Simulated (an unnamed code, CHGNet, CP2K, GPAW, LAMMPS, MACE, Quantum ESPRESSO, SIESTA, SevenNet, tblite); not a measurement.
# CP2K runs on amorphous 35Lu2O3-65HfO2 (mol %) (63 atoms)

Wanted: CP2K inputs and outputs for amorphous 35Lu2O3-65HfO2 (mol %) (63 atoms), checked against a plane-wave reference.

Method: the method is named at each step, in CP2K 2026.2.

## 1. Set-up

The cell holds 63 atoms: 12 Lu, 11 Hf and 40 O. Its edges and angles: a = 9.589 Å, b = 9.589 Å, c = 9.589 Å, α = 90.0°, β = 90.0°, γ = 90.0°. 63 atoms (12 Er, 11 Zr, 40 O) placed at random at 6.84 g/cm³, melted at 5000 K for 10 ps at fixed volume with the Morse and Coulomb pair potential with partial charges (Pedone, Malavasi, Menziani, Cormack and Segre, J. Phys. Chem. B 110, 11780 (2006)). Quenched from 5000 K to 300 K at 10 K/ps and fixed volume, held 10 ps at zero pressure, then minimised at fixed cell. Then Er was replaced by Lu, Zr was replaced by Hf and the cell scaled by 1.003 (the potential has no terms for the new elements, so the cell is a start for a DFT relaxation).

The yardstick, on the same geometry:

- method: Kohn-Sham DFT, PBE, PAW, plane waves (unnamed code); cutoff 420 eV, Γ point, fermi-dirac smearing of 0.05 eV; PAW set soft_2
- r.m.s. force component: 0.3687 eV/Å
- longest force: 1.432 eV/Å
- pressure: -6.964 GPa
- gap (highest filled to lowest empty level): 3.333 eV
- SCF cycles: 12
- time: 27 s on 4 threads of Arm Neoverse V1, shared host
- CPU time: 1.7 min

## 2. PBE, DZVP-MOLOPT-SR, 600/50 Ry, diagonalisation

Method: Kohn-Sham DFT, PBE, GTH-PBE pseudopotentials, Gaussian and plane waves, DZVP-MOLOPT-SR-GTH, diagonalisation.

Input file input.inp:

```
&GLOBAL
  PROJECT cell
  RUN_TYPE ENERGY_FORCE
  PRINT_LEVEL LOW
&END GLOBAL
&FORCE_EVAL
  METHOD QS
  STRESS_TENSOR ANALYTICAL
  &DFT
    BASIS_SET_FILE_NAME BASIS_MOLOPT
    BASIS_SET_FILE_NAME BASIS_MOLOPT_UCL
    POTENTIAL_FILE_NAME GTH_POTENTIALS
    &MGRID
      CUTOFF 600
      REL_CUTOFF 50
      NGRIDS 5
    &END MGRID
    &QS
      EPS_DEFAULT 1.0E-12
    &END QS
    &SCF
      SCF_GUESS ATOMIC
      EPS_SCF 5.0E-06
      MAX_SCF 200
      ADDED_MOS 14
      &DIAGONALIZATION
        ALGORITHM STANDARD
      &END DIAGONALIZATION
      &SMEAR ON
        METHOD FERMI_DIRAC
        ELECTRONIC_TEMPERATURE [K] 580
      &END SMEAR
      &MIXING
        METHOD BROYDEN_MIXING
        ALPHA 0.3
        NBROYDEN 12
      &END MIXING
      &PRINT
        &RESTART OFF
        &END RESTART
      &END PRINT
    &END SCF
    &XC
      &XC_FUNCTIONAL PBE
      &END XC_FUNCTIONAL
    &END XC
    &PRINT
      &MULLIKEN ON
      &END MULLIKEN
      &HIRSHFELD ON
        SHAPE_FUNCTION DENSITY
      &END HIRSHFELD
      &MO ON
        EIGENVALUES T
        OCCUPATION_NUMBERS T
        MO_INDEX_RANGE 325 348
        &EACH
          QS_SCF 0
        &END EACH
        ADD_LAST NUMERIC
      &END MO
    &END PRINT
  &END DFT
  &SUBSYS
    &CELL
      A 9.58924 0.00000 0.00000
      B 0.00000 9.58924 0.00000
      C 0.00000 0.00000 9.58924
    &END CELL
    &COORD
      SCALED
      Lu 0.32385 0.33580 0.25726
      Lu 0.95014 0.65268 0.86800
      Lu 0.19646 0.32667 0.91361
      Lu 0.30220 0.81252 0.75970
      Lu 0.08054 0.45386 0.53888
      Lu 0.94181 0.13166 0.43318
      Lu 0.64948 0.32819 0.46030
      Lu 0.41059 0.05070 0.01050
      Lu 0.77561 0.70392 0.56273
      Lu 0.62971 0.76164 0.92305
      Lu 0.93880 0.47022 0.23007
      Lu 0.30617 0.61011 0.05521
      Hf 0.93189 0.98260 0.72345
      Hf 0.57805 0.13196 0.74070
      Hf 0.55620 0.99906 0.34052
      Hf 0.24076 0.76163 0.40849
      Hf 0.55746 0.63480 0.30549
      Hf 0.77154 0.11615 0.09887
      Hf 0.27792 0.16187 0.57808
      Hf 0.08059 0.93515 0.04685
      Hf 0.91821 0.80766 0.29969
      Hf 0.61978 0.41710 0.02985
      Hf 0.42301 0.49095 0.64713
      O 0.07898 0.86102 0.82762
      O 0.53898 0.63675 0.09125
      O 0.61804 0.19466 0.95557
      O 0.13965 0.42025 0.13761
      O 0.94953 0.89419 0.51061
      O 0.40304 0.38823 0.01623
      O 0.57804 0.41900 0.24993
      O 0.44318 0.81803 0.34875
      O 0.13734 0.86323 0.25200
      O 0.18395 0.12139 0.02072
      O 0.36172 0.14654 0.78366
      O 0.52112 0.93609 0.82193
      O 0.40638 0.34657 0.47909
      O 0.89805 0.03986 0.93700
      O 0.71145 0.85420 0.39166
      O 0.81382 0.32804 0.09910
      O 0.24097 0.36826 0.68450
      O 0.45697 0.63615 0.80521
      O 0.57911 0.34523 0.69684
      O 0.42020 0.12556 0.23051
      O 0.93116 0.57222 0.65677
      O 0.77164 0.10689 0.64528
      O 0.25922 0.93373 0.55353
      O 0.78055 0.62769 0.29359
      O 0.04895 0.63941 0.37977
      O 0.15674 0.56314 0.89144
      O 0.62526 0.95220 0.11886
      O 0.92661 0.01370 0.21353
      O 0.49971 0.09260 0.53402
      O 0.88473 0.36038 0.43189
      O 0.58238 0.58064 0.51539
      O 0.33402 0.58585 0.29200
      O 0.71283 0.14803 0.31713
[... 3 atom lines left out ...]
      O 0.94806 0.75780 0.08282
      O 0.15549 0.24387 0.41029
      O 0.74927 0.55622 0.92803
      O 0.79476 0.81519 0.76418
    &END COORD
    &KIND Lu
      BASIS_SET DZVP-MOLOPT-SR-GTH-q25
      POTENTIAL GTH-PBE-q25
    &END KIND
    &KIND Hf
      BASIS_SET DZVP-MOLOPT-SR-GTH-q12
      POTENTIAL GTH-PBE-q12
    &END KIND
    &KIND O
      BASIS_SET DZVP-MOLOPT-SR-GTH-q6
      POTENTIAL GTH-PBE-q6
    &END KIND
  &END SUBSYS
  &PRINT
    &FORCES ON
    &END FORCES
    &STRESS_TENSOR ON
    &END STRESS_TENSOR
  &END PRINT
&END FORCE_EVAL
```

Started as:

```
OMP_NUM_THREADS=1 mpirun -np 4 cp2k.psmp -i input.inp > output.txt
```

Numbers of over 12 decimals in the logs are rounded to 6 here.

What it wrote:

```text
CP2K| version string:                                       CP2K version 2026.2
 CP2K| Input file name                                                 input.inp
 GLOBAL| Basis set file name                                        BASIS_MOLOPT
 GLOBAL| Potential file name                                      GTH_POTENTIALS
 GLOBAL| Run type                                                   ENERGY_FORCE
 GLOBAL| Total number of message passing processes                             4
 GLOBAL| Number of threads for this process                                    1
 TOTAL NUMBERS AND MAXIMUM NUMBERS
  Total number of            - Atomic kinds:                                   3
                             - Atoms:                                         63
                             - Shell sets:                                    63
                             - Shells:                                       408
                             - Primitive Cartesian functions:                350
                             - Cartesian basis functions:                   1573
                             - Spherical basis functions:                   1310
  Maximum angular momentum of- Orbital basis functions:                        4
                             - Local part of the GTH pseudopotential:          2
                             - Non-local part of the GTH pseudopotential:      4
 SCF PARAMETERS         Density guess:                                    ATOMIC
                        max_scf:                                             200
                        eps_scf:                                        5.00E-06
                        added MOs                                        14    0
                        Mixing method:                            BROYDEN_MIXING
                                                charge density mixing in g-space
                        Smear method:                                FERMI_DIRAC
                        Electronic temperature [K]:                        580.0
                        Electronic temperature [a.u.]:                  1.84E-03
                        Accuracy threshold:                             1.00E-10
 Extrapolation method: initial_guess
 Number of electrons:                                                        672
 Number of occupied orbitals:                                                336
 Number of molecular orbitals:                                               350
 Number of orbital functions:                                               1310
 Number of independent orbital functions:                                   1310
 SCF WAVEFUNCTION OPTIMIZATION
  Step     Update method      Convergence         Total energy    Change
     1 NoMix/Diag. 0.30E+00     2.42817290     -4341.0717630833 -4.34E+03
     2 Broy./Diag. 0.30E+00     0.34623716     -4280.6262912876  6.04E+01
     3 Broy./Diag. 0.30E+00     0.08333433     -4339.6258893751 -5.90E+01
     4 Broy./Diag. 0.30E+00     0.03704671     -4343.0524570022 -3.43E+00
[...]
13 Broy./Diag. 0.30E+00     0.00000588     -4340.7252341801 -1.47E-03
    14 Broy./Diag. 0.30E+00     0.00000307     -4340.7253463194 -1.12E-04
  *** SCF run converged in    14 steps ***
  Electronic density on regular grids:       -671.9999999999        0.0000000001
  Core density on regular grids:              671.9999999996       -0.0000000004
  Total charge density on r-space grids:       -0.0000000002
  Total charge density g-space grids:          -0.0000000002
  Overlap energy of the core charge distribution:               7.54343e-08
  Self energy of the core charge distribution:              -6723.520639
  Core Hamiltonian energy:                                   1841.707236
  Hartree energy:                                            1029.033697
  Exchange-correlation energy:                               -487.945641
  Electronic entropic energy:                                  -0.000000
  Fermi energy:                                                 0.289721
  Total energy:                                             -4340.725346
  Total energy (extrapolated to T->0):                      -4340.725346
 MO| EIGENVALUES AND OCCUPATION NUMBERS
 MO|
 MO|  Index      Eigenvalue [a.u.]        Eigenvalue [eV]             Occupation
 MO|    325               0.197721               5.380256               2.000000
 MO|    326               0.199708               5.434333               2.000000
 MO|    327               0.201301               5.477678               2.000000
[...]
MO|    347               0.392204              10.672415               0.000000
 MO|    348               0.393353              10.703685               0.000000
 MO| Sum:                                                             672.000000
 MO| E(Fermi):            0.289721 a.u.          7.883708 eV
 !-----------------------------------------------------------------------------!
                     Mulliken Population Analysis
 #  Atom  Element  Kind  Atomic population                           Net charge
       1     Lu       1         24.159872                              0.840128
       2     Lu       1         24.303642                              0.696358
       3     Lu       1         24.151016                              0.848984
[...]
62     O        3          6.561703                             -0.561703
      63     O        3          6.568485                             -0.568485
 # Total charge                            672.000000                 -0.000000
 !-----------------------------------------------------------------------------!
 !-----------------------------------------------------------------------------!
                           Hirshfeld Charges
  #Atom  Element  Kind  Ref Charge     Population                    Net charge
      1       Lu     1      25.000         24.199                         0.801
      2       Lu     1      25.000         24.263                         0.737
      3       Lu     1      25.000         24.082                         0.918
[...]
62       O      3       6.000          6.445                        -0.445
     63       O      3       6.000          6.383                        -0.383
  Total Charge                                                            0.002
 !-----------------------------------------------------------------------------!
 ENERGY| Total FORCE_EVAL ( QS ) energy [hartree]          -4340.725296
 FORCES| Atomic forces [hartree/bohr]
 FORCES|   Atom     x               y               z               |f|
 FORCES|      1  1.60854588E-02 -1.63469064E-02  1.07911891E-02   2.53458695E-02
 FORCES|      2  2.32637837E-02 -2.01698952E-03 -3.97705266E-03   2.36873137E-02
 FORCES|      3  2.92749368E-04 -2.66109989E-03  9.97563785E-03   1.03286255E-02
[...]
FORCES|     62 -1.14261996E-02 -7.16477145E-03  9.24402822E-03   1.63506589E-02
 FORCES|     63 -1.96131752E-03 -1.71588048E-02 -6.97382311E-03   1.86254008E-02
 FORCES| Sum     4.14566310E-02 -3.45152429E-02 -1.79448200E-02
 FORCES| Total atomic force                                       5.68504249E-02
 STRESS| Analytical stress tensor [bar]
 STRESS|                        x                   y                   z
 STRESS|      x       -9.22678338007E+04  -1.47296753959E+04   7.40826586271E+03
 STRESS|      y       -1.47296753959E+04  -1.04473598898E+05  -2.22314622225E+04
 STRESS|      z        7.40826586271E+03  -2.22314622225E+04  -9.65025348519E+04
 STRESS| 1/3 Trace                                            -9.77479891834E+04
```

Banners, paths, timers and routine set-up lines are dropped from the logs unmarked, and long logs keep their key lines alone; longer cuts are marked.

Against the reference:

```
r.m.s. force component                           : 0.42 eV/Å
r.m.s. difference of force components            : 258.1 meV/Å
longest difference of force vectors              : 1198 meV/Å
force difference over r.m.s. force               : 70 %
slope of forces against the reference's          : 0.9038
correlation of force components                  : 0.7935
gap (highest filled to lowest empty level) : 3.316 eV
gap difference                                   : -0.0174 eV
pressure                                         : -9.775 GPa
pressure difference                              : -2.811 GPa
```

This run lies far from the reference in forces at the same functional. Basis and potentials both differ; the latter hold 672 valence electrons against the reference's 826.

Length of the force difference by element (eV/Å):

```csv
element,atoms,mean,most
Hf,11,0.11,0.21
Lu,12,0.85,1.2
O,40,0.26,0.49
```

Levels nearest the highest filled one (eV from it): -0.75, -0.69, -0.65, -0.63, -0.58, -0.52, -0.45, -0.42, -0.37, -0.28, -0.18, 0.00, 3.32, 3.47, 3.93, 4.04, 4.08, 4.16, 4.24, 4.30, 4.37, 4.48, 4.54, 4.58.

The surroundings of Lu7, which bears the longest force, nearest first, numbered as they follow in the input and with coordinates relative to it.

| atom | x | y | z | distance (Å) | bonds | Hirshfeld charge (e) | Fx | Fy | Fz (eV/Å) |
| --- | --- | --- | --- | --- | --- | --- | --- | --- | --- |
| Lu7 | 0.00 | 0.00 | 0.00 | 0.00 | 7 | 0.92 | -0.49 | -1.20 | -0.84 |
| O56 | 0.61 | -1.73 | -1.37 | 2.29 | 4 | -0.39 | 0.32 | 0.17 | 0.57 |
| O53 | 2.26 | 0.31 | -0.27 | 2.29 | 4 | -0.43 | 0.41 | -0.03 | -0.39 |
| O30 | -0.69 | 0.87 | -2.02 | 2.30 | 4 | -0.39 | -0.14 | 0.08 | 0.04 |
| O36 | -2.33 | 0.18 | 0.18 | 2.34 | 4 | -0.40 | -0.09 | 0.16 | -0.31 |
| O42 | -0.67 | 0.16 | 2.27 | 2.37 | 3 | -0.41 | -0.34 | -0.01 | -0.37 |
| O54 | -0.64 | 2.42 | 0.53 | 2.56 | 4 | -0.38 | 0.31 | -0.51 | -0.14 |
| O52 | -1.44 | -2.26 | 0.71 | 2.77 | 4 | -0.38 | 0.30 | 0.31 | -0.03 |
| O45 | 1.17 | -2.12 | 1.77 | 3.00 | 3 | -0.44 | -0.09 | -0.01 | 0.16 |

Forces lie 70 % from the reference's.

The difference per atom is largest on Lu (0.85 eV/Å on average, against 0.26 on O). The forces add up to 2.9 eV/Å instead of zero, usually a sign of too coarse a grid.

## 3. PBE, DZVP-MOLOPT-SR, 600/50 Ry, TRS4 filter 1e-04, SCF 1e-05

Method: Kohn-Sham DFT, PBE, GTH-PBE pseudopotentials, Gaussian and plane waves, DZVP-MOLOPT-SR-GTH, linear-scaling purification of the density matrix.

Input file input.inp:

```
&GLOBAL
  PROJECT cell
  RUN_TYPE ENERGY_FORCE
  PRINT_LEVEL LOW
&END GLOBAL
&FORCE_EVAL
  METHOD QS
  STRESS_TENSOR ANALYTICAL
  &DFT
    BASIS_SET_FILE_NAME BASIS_MOLOPT
    BASIS_SET_FILE_NAME BASIS_MOLOPT_UCL
    POTENTIAL_FILE_NAME GTH_POTENTIALS
    &MGRID
      CUTOFF 600
      REL_CUTOFF 50
      NGRIDS 5
    &END MGRID
    &QS
      EPS_DEFAULT 1.0E-10
      LS_SCF T
    &END QS
    &LS_SCF
      PURIFICATION_METHOD TRS4
      EPS_FILTER 1.0E-04
      EPS_SCF 1.0E-05
      MAX_SCF 60
      S_PRECONDITIONER ATOMIC
      MIXING_FRACTION 0.45
      REPORT_ALL_SPARSITIES F
    &END LS_SCF
    &XC
      &XC_FUNCTIONAL PBE
      &END XC_FUNCTIONAL
    &END XC
    &PRINT
      &MULLIKEN ON
      &END MULLIKEN
    &END PRINT
  &END DFT
  &SUBSYS
    &CELL
      A 9.58924 0.00000 0.00000
      B 0.00000 9.58924 0.00000
      C 0.00000 0.00000 9.58924
    &END CELL
    &COORD
      SCALED
[... 63 atom lines left out: the same atoms as in the first run ...]
    &END COORD
    &KIND Lu
      BASIS_SET DZVP-MOLOPT-SR-GTH-q25
      POTENTIAL GTH-PBE-q25
    &END KIND
    &KIND Hf
      BASIS_SET DZVP-MOLOPT-SR-GTH-q12
      POTENTIAL GTH-PBE-q12
    &END KIND
    &KIND O
      BASIS_SET DZVP-MOLOPT-SR-GTH-q6
      POTENTIAL GTH-PBE-q6
    &END KIND
  &END SUBSYS
  &PRINT
    &FORCES ON
    &END FORCES
    &STRESS_TENSOR ON
    &END STRESS_TENSOR
  &END PRINT
&END FORCE_EVAL
```

What it wrote:

```text
CP2K| version string:                                       CP2K version 2026.2
 CP2K| Input file name                                                 input.inp
 GLOBAL| Basis set file name                                        BASIS_MOLOPT
 GLOBAL| Potential file name                                      GTH_POTENTIALS
[... lines left out ...]
 Re-scaling the density matrix to get the right number of electrons
[... lines left out ...]
 SCF run converged in     9 steps.
[... lines left out ...]
 ENERGY| Total FORCE_EVAL ( QS ) energy [hartree]          -4340.574830
[... lines left out ...]
 FORCES|      1  2.25771369E-02 -1.32207329E-02  1.77019465E-02   3.15891405E-02
 FORCES|      2  1.91253549E-02  1.10818193E-02  8.51400863E-03   2.36870062E-02
 FORCES|      3  8.64156731E-04 -4.68793294E-03 -2.61283542E-03   5.43602714E-03
[...]
FORCES|     62 -1.43351626E-02 -4.57013292E-03  1.38775434E-02   2.04687375E-02
 FORCES|     63 -4.62622395E-04 -1.69294936E-02 -4.28545812E-03   1.74696000E-02
 FORCES| Sum     4.14029812E-02 -3.44984125E-02 -1.76132431E-02
 FORCES| Total atomic force                                       5.66972103E-02
 STRESS| Analytical stress tensor [bar]
 STRESS|                        x                   y                   z
 STRESS|      x       -7.31287833919E+04  -1.57488983835E+04   9.97577568353E+03
 STRESS|      y       -1.57488983835E+04  -8.71701383034E+04  -2.44939060907E+04
 STRESS|      z        9.97577568353E+03  -2.44939060907E+04  -9.11164077898E+04
 STRESS| 1/3 Trace                                            -8.38051098284E+04
```

Compared with the plane-wave run:

```
r.m.s. force component                          : 0.4982 eV/Å
r.m.s. difference of force components           : 388.8 meV/Å
longest difference of force vectors             : 1898 meV/Å
force difference over r.m.s. force              : 105.5 %
slope of forces against the reference's         : 0.8569
correlation of force components                 : 0.6342
pressure                                        : -8.38 GPa
pressure difference                             : -1.416 GPa
energy less the same-level run's                : 64.99 meV/atom
r.m.s. force difference from the same-level run : 287 meV/Å
```

This is a coarse setting, run to see what it loses.

Against the first run (70 %), the force difference from the reference is 105 % (9 SCF steps against 14).

The forces add up to 2.9 eV/Å instead of zero, usually a sign of too coarse a grid.

[end of part 1 of 2]

[Also dropped from logs without a mark: logging warnings of Python, and SIESTA's first energy breakdown and zero terms.]

[Logs are printed without paths, hosts, clocks, repeated set-up lines and the standing remarks that a program may print on its own settings, such as how far it seeks lower states.]

[Hosts, paths, dates, database ids (printed as entryN), source tags and the programs' standing remarks are cut or masked in the printed files.]

[This study's Quantum ESPRESSO runs used version 7.5.]
